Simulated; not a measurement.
# LiTaO3 (R3c): the gap up the ladder of methods

Wanted: a ladder of band gaps for LiTaO3 (R3c), from density functionals to G0W0.

Method: density functionals, hybrids and G0W0, plane waves, PAW.

Most raw output is cut from this account.

In doubt: masses and optical values from hybrid runs of this build are listed as unsure (steps 7, 8), which bears on the screening that GW takes from such a start.

## Step 1: The starting structure

It takes space group R3c (No. 161, trigonal). Conventional cell: a = 5.154 Å, b = 5.154 Å, c = 13.783 Å, α = 90.00°, β = 90.00°, γ = 120.00°. Nearest to Li lie 6 O at 2.04 to 2.31 Å. Nearest to Ta lie 6 O at 1.91 to 2.07 Å. Nearest to O lie 2 Ta at 1.91 to 2.07 Å and 2 Li at 2.04 to 2.31 Å. Farther neighbours and most contacts between anions are not listed.

Coordinates:

```cif
data_structure
_symmetry_space_group_name_H-M 'P 1'
_symmetry_Int_Tables_number 1
_cell_length_a 5.4738
_cell_length_b 5.4738
_cell_length_c 5.4738
_cell_angle_alpha 56.171
_cell_angle_beta 56.171
_cell_angle_gamma 56.171
_cell_volume 105.69
loop_
_atom_site_label
_atom_site_type_symbol
_atom_site_fract_x
_atom_site_fract_y
_atom_site_fract_z
_atom_site_occupancy
Li1 Li 0.28080 0.28080 0.28080 1
Li2 Li 0.78080 0.78080 0.78080 1
Ta3 Ta 0.00090 0.00090 0.00090 1
Ta4 Ta 0.50090 0.50090 0.50090 1
O5 O 0.11927 0.36370 0.72643 1
O6 O 0.72643 0.11927 0.36370 1
O7 O 0.36370 0.72643 0.11927 1
O8 O 0.22643 0.86370 0.61927 1
O9 O 0.86370 0.61927 0.22643 1
O10 O 0.61927 0.22643 0.86370 1
```

The cell and positions come from the Crystallography Open Database and are kept as given unless a step says otherwise. Spin-orbit coupling is left out unless a step names it. The default PAW set here is soft_2. Its files were made with PBE.

## Step 2: LDA on the 6×6×6 mesh

Levels along a band path and on the mesh show where this functional puts the band edges.

This step: DFT, LDA, plane waves, PAW.

input.yaml

```yaml
crystal:
  lattice:
    - [2.577, 1.4878316437, 4.5943333333]
    - [-2.577, 1.4878316437, 4.5943333333]
    - [0.0, -2.9756632874, 4.5943333333]
  atoms:
    - { symbol: Li, position: [0.2808, 0.2808, 0.2808] }
    - { symbol: Li, position: [0.7808, 0.7808, 0.7808] }
    - { symbol: Ta, position: [0.0009, 0.0009, 0.0009] }
    - { symbol: Ta, position: [0.5009, 0.5009, 0.5009] }
    - { symbol: O, position: [0.11927, 0.3637, 0.72643] }
    - { symbol: O, position: [0.72643, 0.11927, 0.3637] }
    - { symbol: O, position: [0.3637, 0.72643, 0.11927] }
    - { symbol: O, position: [0.22643, 0.8637, 0.61927] }
    - { symbol: O, position: [0.8637, 0.61927, 0.22643] }
    - { symbol: O, position: [0.61927, 0.22643, 0.8637] }
kpoints:
  mp_grid: { grid: [6, 6, 6] }
  band_path:
    path:
      - [[0.0, 0.0, 0.0], [-0.5, -0.5, -0.5], [-0.5, -0.23658182, -0.76341818]]
      - [[-0.23658182, 0.23658182, -0.5], [0.0, 0.0, -0.5], [0.0, 0.0, 0.0], [0.0, 0.36829091, -0.36829091]]
      - [[-0.36829091, 0.0, -0.63170909], [-0.5, 0.0, -0.5], [0.0, 0.0, 0.0]]
    npoints: 10
hamiltonian:
  xc: lda
scf:
  occupations: { method: fermi_dirac, width: 0.02 }
  n_extra_bands: 7
output:
  eigenvalues: true
  write_density: true
  write_potential: true
  elf: true
  volumetric_format: npy
```

Command:

```
$ dft run input.yaml --threads 3 --pin off --max-ram 92160MiB --backend cuda --events-out ev --progress --plain --runs-dir out --devices 1 --max-vram 13GiB  # rebuilt from the run's record
```

The job ended after 8.1 s (1 × NVIDIA H100 80GB HBM3 (shared by 6 runs) with 3 threads of AMD EPYC 7R13 (Zen 3), shared host; peak memory 0.96 GiB).

This step gave:

```
filled bands         : 34
gap                  : 3.775 eV
valence top at       : k = (-0.150, -0.150, -0.150)
conduction bottom at : Γ
least direct gap     : 3.796 eV
```

Over mesh and path the gap is 3.775 eV, from k = (-0.150, -0.150, -0.150) to k = Γ. The least direct gap found is 3.796 eV, at k = Γ.

## Step 3: LDA+SOC on the 6×6×6 mesh

This run has two-component orbitals with spin-orbit coupling.

This step: DFT, LDA with spin-orbit coupling, plane waves, PAW.

input.yaml, the sections that differ from step 2:

```yaml
kpoints:
  mp_grid: { grid: [6, 6, 6] }
  band_path:
    path:
      - [0.0, 0.0, 0.0]
      - [-0.5, -0.5, -0.5]
      - [-0.5, -0.23658182, -0.76341818]
      - [-0.23658182, 0.23658182, -0.5]
      - [0.0, 0.0, -0.5]
      - [0.0, 0.36829091, -0.36829091]
      - [-0.36829091, 0.0, -0.63170909]
      - [-0.5, 0.0, -0.5]
      - [-0.15, -0.15, -0.15]
    npoints: 1
scf:
  occupations: { method: fixed }
  n_extra_bands: 14
magnetization:
  noncollinear: true
  spin_orbit: true
output:
  eigenvalues: true
# crystal, hamiltonian: as in step 2
```

Wall time 7 s (1 × NVIDIA H100 80GB HBM3 (shared by 6 runs) with 3 threads); peak memory 0.97 GiB; 8.1 s of CPU time.

Numbers from this step:

```yaml
gap: 3.657 eV
valence_top_at: k = (-0.150, -0.150, -0.150)
conduction_bottom_at: Γ
least_direct_gap: 3.682 eV
```

Over mesh and listed points the gap is 3.657 eV, from k = (-0.150, -0.150, -0.150) to k = Γ. The least direct gap found is 3.682 eV, at k = Γ. LDA+SOC against LDA: 3.657 − 3.775 = −0.118 eV, with the same mesh, set of files (read in its fully relativistic form for the spin-orbit run) and cutoff, and both edges at the same k points. The spin-orbit run sees mesh and listed points alone, so its gap is an upper bound: the coupling can move an edge off these points, the more so as this crystal has no centre of inversion, and the change over the zone, its sign included where it is small, is not known.

## Step 4: HSE06 on the 4×4×4 mesh

HSE06 mixes in a quarter of exact exchange at short range.

This step: DFT, HSE06, plane waves, PAW.

Edit input.yaml of step 3 so:

```diff
@@ -17,3 +17,3 @@
 kpoints:
-  mp_grid: { grid: [6, 6, 6] }
+  mp_grid: { grid: [4, 4, 4] }
   band_path:
@@ -31,9 +31,6 @@
 hamiltonian:
-  xc: lda
+  xc: hse06
 scf:
   occupations: { method: fixed }
-  n_extra_bands: 14
-magnetization:
-  noncollinear: true
-  spin_orbit: true
+  n_extra_bands: 7
 output:
```

Run time: 26 s. Hardware: 1 × NVIDIA H100 80GB HBM3 (shared by 6 runs) with 3 threads; peak memory 1.5 GiB; 56 s of CPU time.

This step gave:

- gap: 5.414 eV
- valence top at: k = (-0.150, -0.150, -0.150)
- conduction bottom at: Γ
- least direct gap: 5.433 eV
- exact-exchange fraction: 0.25

Over mesh and listed points the gap is 5.414 eV, from k = (-0.150, -0.150, -0.150) to k = Γ. The least direct gap found is 5.433 eV, at k = Γ. On the 4×4×4 mesh alone the same run gives 5.433 eV, so that mesh misses an edge of HSE06: 5.433 − 5.414 = +0.019 eV. HSE06 against LDA: 5.414 − 3.775 = +1.639 eV. The runs also differ in mesh (6×6×6 and 4×4×4), so how much of this comes from the functional alone is not known.

## Step 5: PBE0 on the 4×4×4 mesh

PBE0 mixes in a quarter of exact exchange at all distances.

This step: DFT, PBE0, plane waves, PAW.

Edit input.yaml of step 4 so:

```diff
@@ -31,3 +31,3 @@
 hamiltonian:
-  xc: hse06
+  xc: pbe0
 scf:
```

Wall time 27 s (1 × NVIDIA H100 80GB HBM3 (shared by 6 runs) with 3 threads); peak memory 1.5 GiB; 49 s of CPU time.

Numbers from this step:

- gap: 6.174 eV
- valence top at: k = (-0.150, -0.150, -0.150)
- conduction bottom at: Γ
- least direct gap: 6.194 eV
- exact-exchange fraction: 0.25

Over mesh and listed points the gap is 6.174 eV, from k = (-0.150, -0.150, -0.150) to k = Γ. The least direct gap found is 6.194 eV, at k = Γ. On the 4×4×4 mesh alone the same run gives 6.194 eV, so that mesh misses an edge of PBE0: 6.194 − 6.174 = +0.020 eV. PBE0 against HSE06: 6.174 − 5.414 = +0.760 eV, with the same mesh, files and cutoff, and both edges at the same k points.

## Step 6: G0W0@LDA, 4×4×4 mesh, 579 empty bands, screening to 180 eV

G0W0 replaces the xc potential by a self-energy built once from the orbitals of the start. Levels are corrected in the window of bands that the input names, at points of the mesh.

This step: G0W0 on LDA, plane waves, PAW.

Edit input.yaml of step 5 so:

```diff
@@ -18,20 +18,11 @@
   mp_grid: { grid: [4, 4, 4] }
-  band_path:
-    path:
-      - [0.0, 0.0, 0.0]
-      - [-0.5, -0.5, -0.5]
-      - [-0.5, -0.23658182, -0.76341818]
-      - [-0.23658182, 0.23658182, -0.5]
-      - [0.0, 0.0, -0.5]
-      - [0.0, 0.36829091, -0.36829091]
-      - [-0.36829091, 0.0, -0.63170909]
-      - [-0.5, 0.0, -0.5]
-      - [-0.15, -0.15, -0.15]
-    npoints: 1
 hamiltonian:
-  xc: pbe0
+  xc: lda
 scf:
   occupations: { method: fixed }
-  n_extra_bands: 7
-output:
-  eigenvalues: true
+gw:
+  n_empty_bands: 579
+  ecut_chi: 180.0
+  qp_bands: [v3, c3]
+  qp_kpoints: band_edges
+  screening: { model: contour_deformation }
```

It took 72 s on 1 × NVIDIA H100 80GB HBM3 (shared by 6 runs) with 3 threads; peak memory 2.1 GiB; 2.1 min of CPU time.

Numbers from this step:

- bands summed: 613
- RPA ε∞ on this mesh (eigenvalues): 4.911, 4.911, 5.009
- plane waves in the screening matrix: 563
- G0W0 gap over the corrected points: 5.534 eV
- k of the valence top: 0, 0, 0
- k of the conduction bottom: 0, 0, 0
- starting gap on the mesh: 3.795 eV
- Z at the valence top: 0.7411
- Z at the conduction bottom: 0.7952
- least direct G0W0 gap over the corrected points: 5.534 eV

Over all 13 irreducible mesh points the G0W0 gap is 5.534 eV, direct, at k = Γ. The LDA gap of this run on the mesh is 3.795 eV. The two states that bound the G0W0 gap lie that far apart at the start, so the correction of the gap is 5.534 − 3.795 = +1.739 eV.

## Step 7: G0W0@HSE06, 4×4×4 mesh, 579 empty bands, screening to 180 eV

This step: G0W0 on HSE06, plane waves, PAW.

Edit input.yaml of step 6 so:

```diff
@@ -19,3 +19,3 @@
 hamiltonian:
-  xc: lda
+  xc: hse06
 scf:
```

Run time: 96 s. Hardware: 1 × NVIDIA H100 80GB HBM3 (shared by 6 runs) with 3 threads; peak memory 2.6 GiB; 2.3 min of CPU time.

Numbers from this step:

- bands summed: 613
- RPA ε∞ on this mesh (eigenvalues): 3.791, 3.791, 3.813
- plane waves in the screening matrix: 563
- G0W0 gap over the corrected points: 6.055 eV
- k of the valence top: 0, 0, 0
- k of the conduction bottom: 0, 0, 0
- starting gap on the mesh: 5.434 eV
- Z at the valence top: 0.7806
- Z at the conduction bottom: 0.8270
- least direct G0W0 gap over the corrected points: 6.055 eV

Over all 13 irreducible mesh points the G0W0 gap is 6.055 eV, direct, at k = Γ. The HSE06 gap of this run on the mesh is 5.434 eV. The two states that bound the G0W0 gap lie that far apart at the start, so the correction of the gap is 6.055 − 5.434 = +0.621 eV. G0W0@HSE06 against G0W0@LDA with 613 bands: 6.055 − 5.534 = +0.521 eV, with the same mesh, files and cutoffs, and both edges at the same k points.

## Step 8: G0W0@PBE0, 4×4×4 mesh, 579 empty bands, screening to 180 eV

This step: G0W0 on PBE0, plane waves, PAW.

Edit input.yaml of step 7 so:

```diff
@@ -19,3 +19,3 @@
 hamiltonian:
-  xc: hse06
+  xc: pbe0
 scf:
```

It took 2.1 min on 1 × NVIDIA H100 80GB HBM3 (shared by 6 runs) with 3 threads; peak memory 2.5 GiB; 3 min of CPU time.

This step gave:

* bands summed: 613
* RPA ε∞ on this mesh (eigenvalues): 3.587, 3.587, 3.601
* plane waves in the screening matrix: 563
* G0W0 gap over the corrected points: 6.285 eV
* k of the valence top: 0, 0, 0
* k of the conduction bottom: 0, 0, 0
* starting gap on the mesh: 6.194 eV
* Z at the valence top: 0.7924
* Z at the conduction bottom: 0.8368
* least direct G0W0 gap over the corrected points: 6.285 eV

Over all 13 irreducible mesh points the G0W0 gap is 6.285 eV, direct, at k = Γ. The PBE0 gap of this run on the mesh is 6.194 eV. The two states that bound the G0W0 gap lie that far apart at the start, so the correction of the gap is 6.285 − 6.194 = +0.091 eV. G0W0@PBE0 against G0W0@HSE06 with 613 bands: 6.285 − 6.055 = +0.230 eV, with the same mesh, files and cutoffs, and both edges at the same k points.

## Step 9: The ladder

Each gap is the least one over the points named; times are wall times on shared hosts, not benchmarks. A G0W0 time includes the run's own self-consistent start. Runs with listed points see these and the mesh alone, so an edge that moves elsewhere is missed. Rows marked * are further runs, not shown as steps, whose inputs differ from the G0W0 step on the same start in the columns given; solver thresholds can differ too.

| level | mesh | files, cutoff | bands summed, screening | points | gap (eV) | valence top | conduction bottom | least direct gap (eV) | time |
| --- | --- | --- | --- | --- | --- | --- | --- | --- | --- |
| LDA | 6×6×6 | soft_2 PAW, 420 eV | - | mesh and path | 3.775 | (-0.150, -0.150, -0.150) | Γ | 3.796 | 8.1 s |
| LDA+SOC | 6×6×6 | soft_2 PAW, 420 eV | - | mesh and listed points | 3.657 | (-0.150, -0.150, -0.150) | Γ | 3.682 | 7 s |
| HSE06 | 4×4×4 | soft_2 PAW, 420 eV | - | mesh and listed points | 5.414 | (-0.150, -0.150, -0.150) | Γ | 5.433 | 26 s |
| PBE0 | 4×4×4 | soft_2 PAW, 420 eV | - | mesh and listed points | 6.174 | (-0.150, -0.150, -0.150) | Γ | 6.194 | 27 s |
| G0W0@LDA* | 4×4×4 | soft_2 PAW, 420 eV | 129, 54 eV | all 13 irreducible mesh points | 5.583 | Γ | Γ | 5.583 | 20 s |
| G0W0@LDA* | 4×4×4 | soft_2 PAW, 420 eV | 303, 108 eV | all 13 irreducible mesh points | 5.462 | Γ | Γ | 5.462 | 24 s |
| G0W0@LDA | 4×4×4 | soft_2 PAW, 420 eV | 613, 180 eV | all 13 irreducible mesh points | 5.534 | Γ | Γ | 5.534 | 72 s |
| G0W0@LDA* | 2×2×2 | soft_2 PAW, 420 eV | 303, 108 eV | all 4 irreducible mesh points | 5.425 | Γ | Γ | 5.425 | 5.9 s |
| G0W0@HSE06 | 4×4×4 | soft_2 PAW, 420 eV | 613, 180 eV | all 13 irreducible mesh points | 6.055 | Γ | Γ | 6.055 | 96 s |
| G0W0@PBE0 | 4×4×4 | soft_2 PAW, 420 eV | 613, 180 eV | all 13 irreducible mesh points | 6.285 | Γ | Γ | 6.285 | 2.1 min |

## Step 10: Outcome

```json
{"LDA, over mesh and path": "3.775 eV", "LDA+SOC, over mesh and listed points": "3.657 eV", "HSE06, over mesh and listed points": "5.414 eV", "PBE0, over mesh and listed points": "6.174 eV", "G0W0@LDA (613 bands, 4×4×4), over all 13 irreducible mesh points": "5.534 eV", "G0W0@HSE06, over all 13 irreducible mesh points": "6.055 eV", "G0W0@PBE0, over all 13 irreducible mesh points": "6.285 eV", "known limits": "finite bands, screening cutoff and k mesh; no spin-orbit coupling in G0W0"}
```

**Reading.** The rows run from 3.657 eV (LDA+SOC) to 6.285 eV (G0W0@PBE0). They differ in mesh, bands and screening cutoff of G0W0 and the points over which the gap was sought as well as in level, so only pairs that share these are like for like. LDA+SOC against LDA: 3.657 − 3.775 = −0.118 eV, with the same mesh, set of files (read in its fully relativistic form for the spin-orbit run) and cutoff, and both edges at the same k points. The spin-orbit run sees mesh and listed points alone, so its gap is an upper bound: the coupling can move an edge off these points, the more so as this crystal has no centre of inversion, and the change over the zone, its sign included where it is small, is not known. PBE0 against HSE06: 6.174 − 5.414 = +0.760 eV, with the same mesh, files and cutoff, and both edges at the same k points. G0W0@HSE06 against G0W0@LDA with 613 bands: 6.055 − 5.534 = +0.521 eV, with the same mesh, files and cutoffs, and both edges at the same k points. G0W0@PBE0 against G0W0@HSE06 with 613 bands: 6.285 − 6.055 = +0.230 eV, with the same mesh, files and cutoffs, and both edges at the same k points. G0W0@LDA (613 bands, 4×4×4) moves the gap of its own start on the mesh by 5.534 − 3.795 = +1.739 eV, between the same two levels. Over mesh and path, LDA puts the valence top at k = (-0.150, -0.150, -0.150), where no G0W0 correction was computed. The G0W0 gap over the whole zone is therefore not known from this run; at its settings it can only be equal to or under the 5.534 eV found, and no correction is carried over from another point. For the start itself the gap is 3.775 eV over mesh and path and 3.795 eV on the mesh of the G0W0 run, in runs that differ in mesh (6×6×6 and 4×4×4). G0W0@HSE06 moves the gap of its own start on the mesh by 6.055 − 5.434 = +0.621 eV, between the same two levels. Over mesh and listed points, HSE06 puts the valence top at k = (-0.150, -0.150, -0.150), where no G0W0 correction was computed. The G0W0 gap over the whole zone is therefore not known from this run; at its settings it can only be equal to or under the 6.055 eV found, and no correction is carried over from another point. For the start itself the gap is 5.414 eV over mesh and listed points and 5.434 eV on the mesh of the G0W0 run. G0W0@PBE0 moves the gap of its own start on the mesh by 6.285 − 6.194 = +0.091 eV, between the same two levels. Over mesh and listed points, PBE0 puts the valence top at k = (-0.150, -0.150, -0.150), where no G0W0 correction was computed. The G0W0 gap over the whole zone is therefore not known from this run; at its settings it can only be equal to or under the 6.285 eV found, and no correction is carried over from another point. For the start itself the gap is 6.174 eV over mesh and listed points and 6.194 eV on the mesh of the G0W0 run. What spin-orbit coupling does to the G0W0 levels was not computed, so no sum with the G0W0 gap is formed. For G0W0@LDA: from 129 bands and 54 eV to 613 bands and 180 eV the gap moves by 5.534 − 5.583 = −0.049 eV (rung by rung 5.583, 5.462, 5.534 eV); bands and screening cutoff rise together, so their parts are not told apart. The gap turns back along the series (5.583, 5.462, 5.534 eV), so no line is drawn and the limit is not known. The other G0W0 rows are shown at one basis each (613 bands), so their distance from the limit is not known here. With the 2×2×2 mesh in place of the 4×4×4 mesh and all else as in the G0W0@LDA row with 303 bands, the gap differs by 5.425 − 5.462 = −0.037 eV, and that of the start by 3.766 − 3.795 = −0.029 eV. The G0W0 runs are scalar-relativistic. G0W0@LDA runs of this series with other atomic data on the same mesh, not shown as steps, give 5.600 eV (hard PAW, 930 eV, 907 bands, screening to 234 eV); where bands and cutoffs differ too, the part of the files is not isolated.

[Paths, hosts, dates, memory and timing lines, banners, echoed tables and standing remarks are left out of the program output.]

[Logs are printed without paths, hosts, clocks, repeated set-up lines and the standing remarks that a program may print on its own settings, such as how far it seeks lower states.]

[Runs of the session that timed out or met a known fault of the program may be left out.]

[Cells called generated may have been cut or substituted from an entry of the Crystallography Open Database or the Materials Project.]

[Hosts, paths, dates, database ids (printed as entryN), source tags and the programs' standing remarks are cut or masked in the printed files.]

[Where an RPA ε∞ is given, it is that of the G0W0 mesh and is not shown converged in it. Names of k-points follow the symmetry that the program found, which can be lower than the space group named. Band edges on a path are those of the sampled points; other points can move an edge, and change direct to indirect where valleys lie close.]

[Hybrid gaps are those of their k-mesh and are not shown converged in it.]
